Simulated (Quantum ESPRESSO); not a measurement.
**E(M) of EuSi2**

It takes space group P6/mmm (No. 191, hexagonal). Conventional cell: a = 4.052 Å, b = 4.052 Å, c = 4.482 Å, α = 90.00°, β = 90.00°, γ = 120.00°. Nearest to Eu lie 12 Si at 3.24 Å. Nearest to Si lie 3 Si at 2.34 Å and 6 Eu at 3.24 Å. Farther neighbours are not listed.

```
CELL_PARAMETERS angstrom
4.05200 0.00000 0.00000
-2.02600 3.50913 0.00000
0.00000 0.00000 4.48200
ATOMIC_POSITIONS crystal
Eu 0.00000 0.00000 0.00000
Si 0.33333 0.66667 0.50000
Si 0.66667 0.33333 0.50000
```

```yaml
method: PBE with U = 6 eV on Eu f (atomic projectors); plane waves with SSSP 1.3 efficiency PBE potentials, no spin-orbit coupling (and 1 further level or step)
program: Quantum ESPRESSO 7.5
settings_of_one_run: SSSP 1.3 efficiency PBE, cutoff 680.28 eV, 8×8×8 k-mesh, 23 bands, fermi-dirac occupations, smearing width 0.1 eV, collinear spin, SCF threshold 6.00e-9, Hubbard form dudarev, Hubbard projectors atomic, starting moments 7 0 0 μB
cost: 8 runs, 26 min in all on 2 MPI ranks of Arm Neoverse V1, shared host (the runs of this entry)
notes: The run is spin-polarised, with a total moment of 7.01 μB a cell (absolute 7.11). Known weakness: open f shell state may not be lowest. The cell holds one seeded atom, so opposed orders, which may lie lower, cannot form in it.
moment_of_the_free_run: 7.01 μB a cell
energy_at_zero_total_moment_compensated: 9964 meV a cell over the lowest
```

At zero total moment the cell is still polarised: the largest site moment is 0.54 μB and the absolute magnetization 1.27 μB. The points show one minimum alone.

[Logs and program files are shortened in this print: banners, set-up blocks, solver, clock and traceback lines can be left out without a mark of their own.]

[Logs are printed without paths, hosts, clocks, repeated set-up lines and the standing remarks that a program may print on its own settings, such as how far it seeks lower states.]

[Hosts, paths, dates, database ids (printed as entryN), source tags and the programs' standing remarks are cut or masked in the printed files.]

[Where a cell is said to come from a database of computed structures, the database is the Materials Project.]
